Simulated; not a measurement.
HfS3 (layers cut from the bulk crystal), computed twice by G0W0.

The cell holds 8 atoms: 6 S and 2 Hf. Cell: a = 4.992 Å, b = 3.539 Å, c = 34.800 Å, α = 90.0°, β = 90.0°, γ = 90.0°. It derives from HfS3. Vacuum lies along c.

```xyz
8
Lattice="4.9918 0.0000 0.0000 0.0000 3.5387 0.0000 0.0000 0.0000 34.8000" Properties=species:S:1:pos:R:3
S     2.3203    2.6540   14.4887
S     4.4126    2.6540   14.4890
Hf    3.3663    0.8847   16.0279
S     0.8705    0.8847   16.9180
S     3.3663    2.6540   17.8820
Hf    0.8705    2.6540   18.7721
S     4.8159    0.8847   20.3110
S     1.9165    0.8847   20.3113
```

The structure was relaxed with PBEsol-D3(BJ). The runs that relaxed it are not among those shown. Spin-orbit coupling is left out unless a run names it.

The first (start PBEsol, 2×4×1 mesh, 195 empty bands, screening to 27 eV, PAW set soft_1 files; 4 threads of Intel Xeon 6975P-C (Granite Rapids), shared host) gave, on its mesh: starting gap 0.96 eV, G0W0 gap 1.91 eV, mean of 1 + 4πα/V (set by the cell height) 2.97, 28 s.

Q: The second changes mesh from 2×4×1 to 4×8×1. What does it give?

It gave: starting gap 0.88 eV, G0W0 gap 2.04 eV, mean of 1 + 4πα/V (set by the cell height) 2.53, 2.1 min. The G0W0 gap moves by +0.13 eV, −0.08 eV from the start and +0.21 eV from the correction. Σc changes by −0.33 eV at the valence top and +0.22 eV at the conduction bottom, and Σx − Vxc between them by −0.35 eV.

Limits: not at the basis limit; coarse mesh for a sheet; no spin-orbit coupling.

[Paths, hosts, dates, memory and timing lines, banners, echoed tables and standing remarks are left out of the program output.]

[Logs are printed without paths, hosts, clocks, repeated set-up lines and the standing remarks that a program may print on its own settings, such as how far it seeks lower states.]

[Runs of the session that timed out or met a known fault of the program may be left out.]

[Cells called generated may have been cut or substituted from an entry of the Crystallography Open Database or the Materials Project.]

[Hosts, paths, dates, database ids (printed as entryN), source tags and the programs' standing remarks are cut or masked in the printed files.]
